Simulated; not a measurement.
# Charge state −1 of V_Sr-S_Cl in SrCl2 (Fm-3m), part 2 of 2

Aim: the structure, spin and electronic states of V_Sr-S_Cl in SrCl2 (Fm-3m) with charge −1. The model is a cell of 54 host atoms with 1 site emptied and S put on another atom's site.

Plane-wave PAW DFT, PBEsol; relaxation and single points of a defect supercell at fixed charge in a uniform background.

So far: Starting point; Geometry, PBEsol.

### Step 3. Single point on the relaxed structure

Level of this step: plane-wave PAW DFT, PBEsol; single point of a charged defect supercell on the structure relaxed with PBEsol.

The relaxed structure is kept and the sampling changed to a 2×2×2 shifted mesh. This run also reports how far each state near the gap is spread, and the spin density at the nuclei.

The sampling is now a 2×2×2 shifted mesh.

qm1_M2.point/input.yaml

```yaml
crystal:
  checkpoint: "../qm1_M2.relax.run"
  host: checkpoint
total_charge: -1
basis:
  ecutwfc: 420
  xc_grid: 2
hamiltonian:
  xc: pbesol
kpoints:
  mp_grid: { grid: [2, 2, 2], shift: [0.5, 0.5, 0.5] }
magnetization:
  spin_polarized: true
  initial_magnetization: 2
  spin_locking: { lock_magnetization: hard }
scf:
  occupations: { method: fermi_dirac, width: 0.01 }
  max_iter: 80
output:
  forces: true
  eigenvalues: true
  charged_corrections:
    epsilon: 3.02
    static_epsilon: 7.8
    defect_position: [0.4375, 0.291667, 0.625]
  eigenstates: { localisation: true }
  populations: true
  efg: {}
  band_densities: [{ bands: [v1, v1] }, { bands: [c1, c1] }]
  write_density: true
  write_potential: true
  volumetric_format: npy
checkpoint:
  read: "../qm1_M2.relax.run"
  write: "../qm1_M2.point.run"
  compress: false
  write_wavefunctions: false
  write_every: 100000
```

Command:

```
$ dft run input.yaml --threads 4 --pin off --max-ram 14131MiB --backend cpu --events-out ev --progress --plain --runs-dir out
```

Numbers of over 12 decimals in the logs are rounded to 6 here.

The program printed:

```text
[...]
crystal.checkpoint: the structure is that of <dir>, a `relax` run, at its step 15: its result, under pbesol at a charge of -1 e; 53 atoms read, 0 with a starting moment; crystal.structure_sha256 for this input is
Sr: output.efg is read without spin–orbit coupling, which moves field gradients at and beside such atoms by some per cent and up to a factor of two; PAW files take it under magnetization.noncollinear and magnetization.spin_orbit
[...]
Crystal: 53 atoms, lattice volume = 1483.219 Å³
Basis set: ecut = 420 eV, 29085 PW (Γ), exchange–correlation on 144×200×200 points (8 copies of the dense FFT grid, shifted against one another)
Bands: 265, of which v1, the nominal top of the filled ones, is band 211 counted from 1 (210 counted from 0)
Symmetry: 1 space group operations
[...]
k-points: 4 of 8 (time reversal used)
[...]
Stability of the state it starts from, as read at its close in the collinear treatment: not read negative (Ritz values of 1 − χ₀K, real part plus size of imaginary part, from 0.81 to 0.99, by its mixing steps under no symmetry); [...]
Starting moments: Σ|m| = 2 μB on 53 of 53 sites; this step starts from the density that it was given
[...]
iter 1 solved again at ethr=1.89e-7 eV; its pass at ethr=3.10e-3 eV (dr2=7.98e-4 eV) is discarded
[...]
SCF iter   5: F=-97501.224774 eV  HF=-97501.224774 eV  |F-HF|=2.27e-8  |Δ(HF+E_count)|=   1.46e-7  Δρ=6.21e-7 (↑3.51e-7 ↓6.21e-7)  dr2=1.45e-8  dr2_m=1.59e-9  M=2.000 μB ∫|m|=2.057 μB  ethr=2.37e-11  ⟨swp⟩=12.0  Hψ=15784  notcnv=0
SCF 1 converged in 5 iterations: F = -97501.224774 eV  dr2 = 1.45e-8
[...]
SCF converged after 5 iterations
Magnetization: 2.0000 μB (212.0000 up, 210.0000 down)
Absolute magnetization: 2.0545 μB (∫|ρ↑−ρ↓|, with the PAW one-centre terms)
[...]
Per-site moments (μB) at R_I (Å): [(0.00030735, 1.198446), (0.000256492, 1.225596), (5.4635564649778656e-5, 1.210283), [... 50 left out ...]
Free energy (F): -97501.224774 eV
[...]
Internal energy: -97501.224774 eV  (E = F + TS)
E sigma→0 (E₀):  -97501.224774 eV
Fermi energy:    4.278203 (↑ 6.009401, ↓ 4.278203) eV
[...]
--- Forces (eV/Å), atoms counted from 1 ---
  atom   1  Sr    -0.00273326    -0.00404159    -0.00108209
  atom   2  Cl     0.00146759     0.00220889     0.00220982
  [... 2 atoms left out ...]
  atom   5  S     -0.00481334    -0.01135498     0.00562193
  [... 2 atoms left out ...]
  atom   8  Cl     0.00185551     0.00155431     0.00095235
  [... 5 atoms left out ...]
  atom  14  Cl     0.00160058     0.00132055     0.00212631
  [... 1 atom left out ...]
  atom  16  Sr     0.00165711     0.00042274     0.00092629
  [... 1 atom left out ...]
  atom  18  Cl    -0.00062907    -0.00088896    -0.00265724
  [... 13 atoms left out ...]
  atom  32  Cl    -0.00051102     0.00155965     0.00108154
  [... 1 atom left out ...]
  atom  34  Sr     0.00048050     0.00111215    -0.00115095
  [... 1 atom left out ...]
  atom  36  Cl    -0.00149043    -0.00371902    -0.00292309
  [... 3 atoms left out ...]
  atom  40  Sr     0.00721010     0.00413312     0.00027498
  [... 1 atom left out ...]
  atom  42  Cl    -0.00411072    -0.00186223     0.00359231
  [... 11 atoms left out ...]
  max |Σ_I F_I| component: 3.24e-5 eV/Å
--- PAW observables at the nuclei: V_zz in 10²¹ V/m², potentials from the cell's mean, atoms counted from 1 ---
  [... 8 lines on atoms farther from the defect left out ...]
  atom   5  S  V_zz =   -27.778623   η = 0.0437   by run symmetry: allowed
            electrostatic potential = -1630.251323 V   contact ρ = 19709.203163 e/Å³   contact ρ_s (e/Å³): all electrons +0.714990, valence +1.120756
  [... 4 lines on atoms farther from the defect left out ...]
  atom   8  Cl V_zz =    -3.733962   η = 0.0813   by run symmetry: allowed
[...]
atom  14  Cl V_zz =    -3.699053   η = 0.0544   by run symmetry: allowed
[...]
atom  16  Sr V_zz =    -2.375807   η = 0.7599   by run symmetry: allowed
[...]
atom  18  Cl V_zz =    +9.868146   η = 0.2509   by run symmetry: allowed
[...]
atom  32  Cl V_zz =    -3.848904   η = 0.1127   by run symmetry: allowed
[...]
atom  34  Sr V_zz =    +2.421957   η = 0.6860   by run symmetry: allowed
[...]
atom  36  Cl V_zz =    -3.730709   η = 0.1266   by run symmetry: allowed
[...]
atom  40  Sr V_zz =    -1.696563   η = 0.7364   by run symmetry: allowed
[...]
atom  42  Cl V_zz =    +8.588433   η = 0.3003   by run symmetry: allowed
[...]
--- Charged-cell corrections in eV (Makov–Payne, q = -1.000 e, ε = 3.020 of the electrons, 7.800 with the ions) ---
[...]
E_corr1          = +0.586238  (monopole, q²α_M/2εL)
  F Makov-Payne    = n/a  (the rows are of the electrons' constant alone; dft place-levels tells what screens the charge)
[...]
--- Band table (eV; the first three rows and the last of 8) ---
[...]
[... further k-points left out ...]
--- Löwdin populations: 53 sites ---
  site symbol       q [e]    m [muB]
     0     Sr      8.3640     0.0002
     1     Cl      7.7204     0.0003
  [... 2 atoms left out ...]
     4      S      6.2918     1.4915
  [... 2 atoms left out ...]
     7     Cl      7.7202     0.0001
  [... 5 atoms left out ...]
    13     Cl      7.7195     0.0004
  [... 1 atom left out ...]
    15     Sr      8.3646     0.0006
  [... 1 atom left out ...]
    17     Cl      7.5688     0.2042
  [... 13 atoms left out ...]
    31     Cl      7.7224     0.0000
  [... 1 atom left out ...]
    33     Sr      8.3659     0.0020
  [... 1 atom left out ...]
    35     Cl      7.7189     0.0012
  [... 3 atoms left out ...]
    39     Sr      8.3688     0.0010
  [... 1 atom left out ...]
    41     Cl      7.5888     0.1767
  [... 11 atoms left out ...]
  spilling = 0.008811 (of n_electrons = 422.000000)
--- Band densities, each state counted as filled ---
  window                                       electrons  max residual (eV)  cut levels
  bands: [v1, v1]                    1.000000 + 1.000000             2.8e-4           0
  bands: [c1, c1]                    1.000000 + 1.000000             2.4e-4           0
```

The job ended after 2.2 min (4 threads of Intel Xeon Platinum 8488C (Sapphire Rapids), shared host; peak memory 7.3 GiB).

The column dr2 measures how far the density is from self-consistency, as an energy; F and HF (Harris–Foulkes) agree once it is small.

Under PBEsol at a 2×2×2 shifted mesh the largest force component on this structure is 0.01 eV/Å.

From eigenstates.tsv, first k-point; energies on the run's zero. The participation number counts the atoms that a state is spread over, of 53; bands count from 0.

```csv
spin,band,energy (eV),occupation,participation,largest share on,share
down,204,2.853,1.00,12.2,Cl44,0.17
down,205,2.887,1.00,23.7,Cl8,0.11
down,206,2.997,1.00,6.6,Cl32,0.35
down,207,3.012,1.00,9.3,Cl14,0.21
down,208,3.135,1.00,7.6,Cl44,0.28
down,209,3.916,1.00,1.8,S5,0.73
down,210,4.641,0.00,2.0,S5,0.69
down,211,4.683,0.00,2.1,S5,0.66
down,212,8.539,0.00,51.3,Cl33,0.02
down,213,8.712,0.00,38.6,Sr31,0.05
down,214,8.721,0.00,39.5,Sr45,0.06
up,206,2.981,1.00,6.8,Cl32,0.35
up,207,2.997,1.00,10.1,Cl8,0.21
up,208,3.114,1.00,6.7,Cl44,0.31
up,209,3.401,1.00,3.6,S5,0.47
up,210,3.481,1.00,2.7,S5,0.59
up,211,3.507,1.00,3.1,S5,0.50
up,212,8.525,0.00,51.4,Cl33,0.03
up,213,8.706,0.00,39.0,Sr31,0.05
up,214,8.717,0.00,39.5,Sr45,0.06
up,215,8.758,0.00,38.7,Sr22,0.06
up,216,8.826,0.00,39.4,Sr31,0.06
```

Under PBEsol at the first k-point of a 2×2×2 shifted mesh, the highest filled state is spin down, spread over 2 of 53 atoms, and the lowest empty one, 0.72 eV above it, is spin down, spread over 2 of 53 atoms.

Löwdin populations of the atoms near the centre, and their excess over far atoms of the same element, which can also hold differences between inequivalent host sites (the log counts sites from 0):

| atom | distance from the centre (Å) | electrons | excess |
| --- | --- | --- | --- |
| S5 | 1.09 | 6.292 | - |
| Cl18 | 2.63 | 7.569 | -0.149 |
| Cl42 | 2.66 | 7.589 | -0.129 |
| Cl36 | 3.13 | 7.719 | 0.001 |
| Sr34 | 3.80 | 8.366 | 0.002 |
| Cl32 | 3.85 | 7.722 | 0.004 |
| Sr40 | 3.87 | 8.369 | 0.005 |
| Cl8 | 3.88 | 7.720 | 0.002 |

The largest moments in the atoms' spheres: S5 1.17, Cl18 0.19, Cl42 0.16, Cl9 0.04, Cl33 0.03, Cl43 0.01 μB.

Isotropic hyperfine couplings from the contact spin densities (Fermi contact term with core polarisation, no dipolar part), the largest:

| atom | isotope | distance from the centre (Å) | contact spin density (e/Å³) | A (MHz) |
| --- | --- | --- | --- | --- |
| Cl18 | 35Cl | 2.63 | 0.976 | 31.7 |
| Cl42 | 35Cl | 2.66 | 0.834 | 27.1 |
| S5 | 33S | 1.09 | 0.715 | 18.2 |
| Cl9 | 35Cl | 4.22 | 0.185 | 6.0 |
| Cl33 | 35Cl | 4.26 | 0.164 | 5.3 |
| Cl43 | 35Cl | 6.03 | 0.0412 | 1.3 |
| Cl38 | 35Cl | 6.04 | 0.0361 | 1.2 |
| Cl15 | 35Cl | 4.56 | -0.0213 | -0.7 |
| Cl36 | 35Cl | 3.13 | -0.0191 | -0.6 |
| Sr10 | 87Sr | 4.98 | 0.0350 | -0.5 |

Spin density in the ac plane at fractional y = 0.292, through the centre, with atoms of S and Sr within 0.45 Å of it.

Ten even steps from '0' (0.00 e/Å³) to '9' (0.33 e/Å³), each cell a mean:
```
000000000000000000000000000
000000000000000000000000000
000000000000000000000000000
000000000000000000000000000
000000000000000000000000000
000000000000000000000000000
000000000000000000000000000
000000111100000000000000000
000000258862100000000000000
000000136579510000000000000
000000000039941000000000000
000000000024531000000000000
000000000000110000000000000
000000000000000000000000000
000000000000000000000000000
000000000000000000000000000
000000000000000000000000000
000000000000000000000000000
000000000000000000000000000
000000000000000000000000000
000000000000000000000000000
000000000000000000000000000
000000000000000000000000000
000000000000000000000000000
```
Columns run along a (9.8 Å), rows up along c (14.7 Å). Atoms in or near the plane, at fractional coordinates: S at (0.38, 0.59), Sr at (0.01, 0.99).

Valence density in the ac plane at fractional y = 0.292, through the centre, with atoms of S and Sr within 0.45 Å of it. It is the smooth field of the valence electrons, not physical close to the nuclei.

Ten even steps from '_' (0.0 e/Å³) to '@' (2.6 e/Å³), each cell a mean:
```
++%%##--..__..::::::..__..==****--..____........____::
__..::..____..--++++==::____......______..==++++--..__
______________..--++++--..________________::++**++--..
__________________..::....__________________..::--::..
______________________________________________________
______________________________________________________
--..____________________________________________..--++
%%**::__________________________________________..--##
====::..______..::--::..__________________......__..::
______________::==--::--::______________..::====--..__
________________::==------..______________..==**++--..
__________________..::::::..________________..::--::..
______________________________________________________
__________________________________________________....
**--..________________..--==--..________________..==##
@@%%==..______________..==##%%++..______________..--%%
++++==..____....::....__..--++++::______........____::
____________..--++++==::______....______..==++==--..__
______________..==****==..______________..--++**++--..
________________..::----..__________________::----::..
______________________________________________________
______________________________________________________
++--..________________::==++==..__________________::==
@@@@**::______________..++@@@@**::________________::**
```
Columns run along a (9.8 Å), rows up along c (14.7 Å). Atoms in or near the plane, at fractional coordinates: S at (0.38, 0.59), Sr at (0.01, 0.99).

Electrostatic potential energy in the ac plane at fractional y = 0.292, through the centre, with atoms of S and Sr within 0.45 Å of it. With pseudopotentials it is smooth inside the atoms' cores, unlike the true potential.

Values in eV, 13 rows by 16 columns, each cell a mean:
```
-19 -24  -3   5  -1 -10   0  -2 -17 -15   0   6   0  -9   1  -1
  7   6   6   8   6  -9 -10   6   8   7   7   8   4 -16 -16   4
  8   9   9   9  10  10  10  10  11  11  10  10   9   7   5   5
-15   2   7   9   9  10  11  11  11  11  11  10   9   6  -3 -21
-29 -11   3   6  -2 -12  -3   8  11  11  11  10   8   4   3 -13
  5   4   6   8   1 -22 -30 -12   8  10  11  10   4 -18 -17   3
  8   9   9   9   9   7   2   2   7   9   9  10   9   6   1   4
 -9   4   8   9   9   6   1  -5  -2   5   8   9   9   5  -3 -16
-40 -20   3   8   8   7   2 -21 -38 -17   3   8   8   7   0 -27
  0  -1   4   6  -5 -23  -8   3  -2  -3   3   6  -3 -20  -7   4
  9   9   8   9   7  -5  -9   4   8   8   8   9   7  -6 -11   4
  4   7   9   9   9   7   3   1   4   7   9   9   9   7   4   2
-35 -18   3   8   9   7  -1 -28 -33 -12   4   8   9   7   1 -24
```
Columns run along a (9.8 Å; values clipped at the 3rd and 97th percentile), rows up along c (14.7 Å). Atoms in or near the plane, at fractional coordinates: S at (0.38, 0.59), Sr at (0.01, 0.99).

### Step 4. What came out

| Property | Result |
| --- | --- |
| charge | −1 |
| total moment | 2.00 μB, locked in the input |
| energy over the lowest state of this charge, uncorrected | 0.76 eV |
| energy gained in the first finished relaxation of this state as set up | 0.97 eV, from the randomly displaced start |
| largest displacement from the ideal sites | 0.46 Å |
| atoms nearest to the centre | S 1.09, Cl 2.63, Cl 2.66, Cl 3.13, Sr 3.80, Cl 3.85, Sr 3.87, Cl 3.88 Å |
| highest filled state at the first k-point | spin down, spread over 2 of 53 atoms |
| lowest empty state at the first k-point | 0.72 eV above it, spin down, spread over 2 of 53 atoms |
| largest moment in an atom's sphere | 1.17 μB on S5 |
| largest contact hyperfine coupling | 32 MHz (35Cl, Cl18) |

In words: At charge −1 the cell relaxes by 0.97 eV from its start (a figure that depends in part on that start) in its first finished relaxation; after the last one (PBEsol) atoms stand up to 0.46 Å from the ideal sites; at the first k-point the highest filled state is spread over 2 of 53 atoms and the lowest empty one lies 0.72 eV above it. Another run of this charge, with another spin or start, lies 0.76 eV lower under PBEsol at a 2×2×2 shifted mesh, so this is not the ground state. The energy fell by 0.969 eV from the randomly displaced start; against the sites as typed, S5 ends farthest off, by 0.46 Å, once the mean shift is taken out. What this leaves open: PBEsol makes the gap too small and tends to spread out bound carriers.

[Logs are printed without paths, hosts, clocks, repeated set-up lines and the standing remarks that a program may print on its own settings, such as how far it seeks lower states.]

[Hosts, paths, dates, database ids (printed as entryN), source tags and the programs' standing remarks are cut or masked in the printed files.]

[A defect's name tells the site on which it was built; relaxed atoms can leave that site.]

[For some hosts the program warned that the k-mesh of the response run may be too coarse for force constants and the static dielectric constant; such warnings are not shown here.]
